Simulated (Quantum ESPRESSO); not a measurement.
# Bands by layer and vacuum level of the (100) face of wurtzite ZnO (28-atom slab)

Aim: the bands that angle-resolved photoemission would see on the (100) face of wurtzite ZnO (28-atom slab), and the vacuum level.

From the literature, measured:
- Work function, pristine mixed-terminated surface: 4.5 eV (laser photoelectron spectroscopy, secondary electron cutoff; hydrothermal single crystal, sputtered and annealed in UHV; Freshly annealed surface; illumination lowers the work function by a few 10 meV). “Local Aspects of Hydrogen-Induced Metallization of the ZnO(10\mathbf\overline10) Surface”, 2015, arxiv:1502.04869.
- Band energy, valence band maximum against Fermi level, without pump: -3.2 eV (photoelectron spectroscopy; n-type single crystal, Ar sputtered and annealed in ultrahigh vacuum; 100 K; referenced to the Fermi level of an n-doped sample, so it depends on doping and surface band bending; not the band gap). “Ultrafast generation and decay of a surface metal”, 2021, pmc:7881126.

Main program and level: Quantum ESPRESSO 7.5; DFT, PBEsol, plane waves, ultrasoft GBRV pseudopotentials, scalar-relativistic.

## Step 1: Starting point

The cell holds 28 atoms: 14 Zn and 14 O. Cell: a = 3.249 Å, b = 5.206 Å, c = 31.822 Å, α = 90.0°, β = 90.0°, γ = 90.0°. It derives from ZnO. How the cell was made: stoichiometric; both faces alike; atoms in the cell: 28. Regions: L1, 2 atoms (1 Zn and 1 O); L2, 2 atoms (1 Zn and 1 O); L3, 2 atoms (1 Zn and 1 O); mid, 4 atoms (2 Zn and 2 O); rest, 18 atoms (9 Zn and 9 O). Vacuum lies along c.

## Step 2: Relaxing the atoms

The cut or typed positions aren't at rest, and spectra shift with geometry, so the relaxation comes first. 12 atoms are held to stand for the bulk.

The input, relax.in:

```
&control
  calculation = 'relax'
  prefix = 'pes'
  outdir = './tmp'
  pseudo_dir = './pp'
  tprnfor = .true.
  nstep = 45
  forc_conv_thr = 0.00117
/
&system
  ibrav = 0
  nat = 28
  ntyp = 2
  ecutwfc = 40.0
  ecutrho = 200.0
  occupations = 'smearing'
  nbnd = 202
  smearing = 'fd'
  degauss = 0.00147
/
&electrons
  conv_thr = 1.7e-07
  mixing_beta = 0.3
  electron_maxstep = 120
  mixing_mode = 'local-TF'
/
&ions
/
ATOMIC_SPECIES
Zn 65.3800 zn_pbesol_v1.uspp.F.UPF
O 15.9990 o_pbesol_v1.2.uspp.F.UPF
CELL_PARAMETERS angstrom
 3.249308000 0.000000000 0.000000000
 0.000000000 5.205709000 0.000000000
 0.000000000 0.000000000 31.821894061
ATOMIC_POSITIONS crystal
Zn 0.250000000 0.000000000 0.780025665
O 0.250000000 0.620990000 0.780025665
Zn 0.750000000 0.500000000 0.750549279
O 0.750000000 0.120990000 0.750549279
Zn 0.750000000 0.000000000 0.691596507
O 0.750000000 0.620990000 0.691596507
Zn 0.250000000 0.500000000 0.662120122
O 0.250000000 0.120990000 0.662120122
O 0.250000000 0.620990000 0.603167350 0 0 0
Zn 0.250000000 0.000000000 0.603167350 0 0 0
Zn 0.750000000 0.500000000 0.573690964 0 0 0
O 0.750000000 0.120990000 0.573690964 0 0 0
Zn 0.750000000 0.000000000 0.514738193 0 0 0
O 0.750000000 0.620990000 0.514738193 0 0 0
Zn 0.250000000 0.500000000 0.485261807 0 0 0
O 0.250000000 0.120990000 0.485261807 0 0 0
Zn 0.250000000 0.000000000 0.426309036 0 0 0
O 0.250000000 0.620990000 0.426309036 0 0 0
Zn 0.750000000 0.500000000 0.396832650 0 0 0
O 0.750000000 0.120990000 0.396832650 0 0 0
Zn 0.750000000 0.000000000 0.337879878
O 0.750000000 0.620990000 0.337879878
Zn 0.250000000 0.500000000 0.308403493
O 0.250000000 0.120990000 0.308403493
Zn 0.250000000 0.000000000 0.249450721
O 0.250000000 0.620990000 0.249450721
Zn 0.750000000 0.500000000 0.219974335
O 0.750000000 0.120990000 0.219974335
K_POINTS automatic
6 4 1 0 0 0
```

Launch:

```console
$ OMP_NUM_THREADS=1 mpirun -n 4 pw.x -nk 2 -in relax.in > relax.out
```

Log:

```text
Program PWSCF v.7.5 starts

     This program is part of the open-source Quantum ESPRESSO suite
     for quantum simulation of materials; please cite
         "P. Giannozzi et al., J. Phys.:Condens. Matter 21 395502 (2009);
         "P. Giannozzi et al., J. Phys.:Condens. Matter 29 465901 (2017);
         "P. Giannozzi et al., J. Chem. Phys. 152 154105 (2020);
          URL
     in publications or presentations arising from this work. More details at

     Parallel version (MPI & OpenMP), running on       4 processor cores
     Number of MPI processes:                 4
     Threads/MPI process:                     1

     MPI processes distributed on     1 nodes
     137361 MiB available memory on the printing compute node when the environment starts

     Current dimensions of program PWSCF are:
     Max number of different atomic species (ntypx) = 10
     Max number of k-points (npk) =  40000
     Max angular momentum in pseudopotentials (lmaxx) =  4
     Message from routine setup:
     using ibrav=0 with symmetry is DISCOURAGED, use correct ibrav instead

     K-points division:     npool     =       2
     R & G space division:  proc/nbgrp/npool/nimage =       2
     Subspace diagonalization in iterative solution of the eigenvalue problem:
     a serial algorithm will be used

     Parallelization info
     --------------------
     sticks:   dense  smooth     PW     G-vecs:    dense   smooth      PW
     Min         479     387    114                86679    62152   10195
     Max         480     388    115                86694    62153   10198
     Sum         959     775    229               173373   124305   20393

     Using Slab Decomposition

     bravais-lattice index     =            0
     lattice parameter (alat)  =       6.1403  a.u.
     unit-cell volume          =    3632.3977 (a.u.)^3
     number of atoms/cell      =           28
     number of atomic types    =            2
     number of electrons       =       364.00
     number of Kohn-Sham states=          202
     kinetic-energy cutoff     =      40.0000  Ry
     charge density cutoff     =     200.0000  Ry
     scf convergence threshold =      1.7E-07
     mixing beta               =       0.3000
     number of iterations used =            8  local-TF  mixing
     energy convergence thresh.=      1.0E-04
     force convergence thresh. =      1.2E-03
     Exchange-correlation= SLA  PW   PSX  PSC
                           (   1   4  10   8   0   0   0)
     nstep                     =           45

     celldm(1)=   6.140302  celldm(2)=   0.000000  celldm(3)=   0.000000
     celldm(4)=   0.000000  celldm(5)=   0.000000  celldm(6)=   0.000000

     crystal axes: (cart. coord. in units of alat)
               a(1) = (   1.000000   0.000000   0.000000 )
[...]
k =-0.5000-0.3121 0.0000 ( 15620 PWs)   bands (ev):

  -120.5427-120.5427-120.0059-120.0059-119.8901-119.8901-119.8697-119.8697
  -119.8557-119.8557-119.7924-119.7924-119.4452-119.4452 -75.0182 -75.0182
[...]
11.6032  11.6032

     the Fermi energy is     3.7604 ev

!    total energy              =   -6909.32321426 Ry
[...]
smearing contrib. (-TS)   =      -0.00000000 Ry
     internal energy E=F+TS    =   -6909.32321425 Ry

     The total energy is F=E-TS. E is the sum of the following terms:
     one-electron contribution =  -46590.95052598 Ry
     hartree contribution      =   23371.26596319 Ry
     xc contribution           =    -686.12650545 Ry
     ewald contribution        =   16996.48785399 Ry

     convergence has been achieved in  13 iterations

[...]
Forces acting on atoms (cartesian axes, Ry/au):

[...]
atom   27 type  1   force =     0.00000000   -0.02423633    0.03828756
     atom   28 type  2   force =     0.00000000    0.00443965    0.00461547

     Total force =     0.076412     Total SCF correction =     0.002203
     Energy error            =      1.3E-02 Ry
     Gradient error          =      3.8E-02 Ry/Bohr

     number of scf cycles    =   3
     number of bfgs steps    =   2

     energy             old  =   -6909.3102839274 Ry
     energy             new  =   -6909.3232142553 Ry

     CASE: energy            _new < energy            _old

     new trust radius        =       0.1196984955 bohr
     new conv_thr            =       0.0000000556 Ry

ATOMIC_POSITIONS (crystal)
[...]
Zn               0.7500000000        0.5000000000        0.3968326500    0   0   0
O                0.7500000000        0.1209900000        0.3968326500    0   0   0
[...]
Zn               0.7500000000        0.4820947355        0.2234032417
O                0.7500000000        0.1280448990        0.2204547179

     XML data file
     NEW-OLD atomic charge density approx. for the potential

     Check: negative core charge=   -0.000002

[...]
per-process dynamical memory:   309.3 Mb

     Self-consistent Calculation

[...]
total energy              =   -6909.33440795 Ry
     estimated scf accuracy    <       0.00000018 Ry

     iteration # 15     ecut=    40.00 Ry     beta= 0.30
     Davidson diagonalization with overlap
     ethr =  4.91E-11,  avg # of iterations =  2.0

     negative rho (up, down):  1.397E-03 0.000E+00

     total cpu time spent up to now is     3224.1 secs

     total energy              =   -6909.33440795 Ry
     estimated scf accuracy    <       0.00000012 Ry

     iteration # 16     ecut=    40.00 Ry     beta= 0.30
     Davidson diagonalization with overlap
     ethr =  3.20E-11,  avg # of iterations =  2.0

     negative rho (up, down):  1.377E-03 0.000E+00

     total cpu time spent up to now is     3266.1 secs

     End of self-consistent calculation

          k = 0.0000 0.0000 0.0000 ( 15511 PWs)   bands (ev):

  -120.4881-120.4881-120.0533-120.0533-119.9284-119.9284-119.9042-119.9041
  -119.8884-119.8884-119.8151-119.8151-119.5006-119.5006 -74.9738 -74.9738
[...]
-13.9613 -13.8974 -13.8388 -13.8275 -13.2852 -13.2852  -2.9208  -2.9126
    -2.8364  -2.8180  -2.8179  -2.7903  -2.7005  -2.6422  -2.6067  -2.5869
```

Run time: 72 min. Hardware: 4 MPI ranks of Intel Xeon at 2.70GHz, shared host.

The run was cut off at its time limit.

(Continued in part 2 of 5.)

[Logs are printed without paths, hosts, clocks, repeated set-up lines and the standing remarks that a program may print on its own settings, such as how far it seeks lower states.]

[Hosts, paths, dates, database ids (printed as entryN), source tags and the programs' standing remarks are cut or masked in the printed files.]

[Maps of the electrostatic potential energy from the unnamed code leave out the sawtooth potential of an applied field or a dipole correction, so their vacuum need not be flat; work functions include it.]
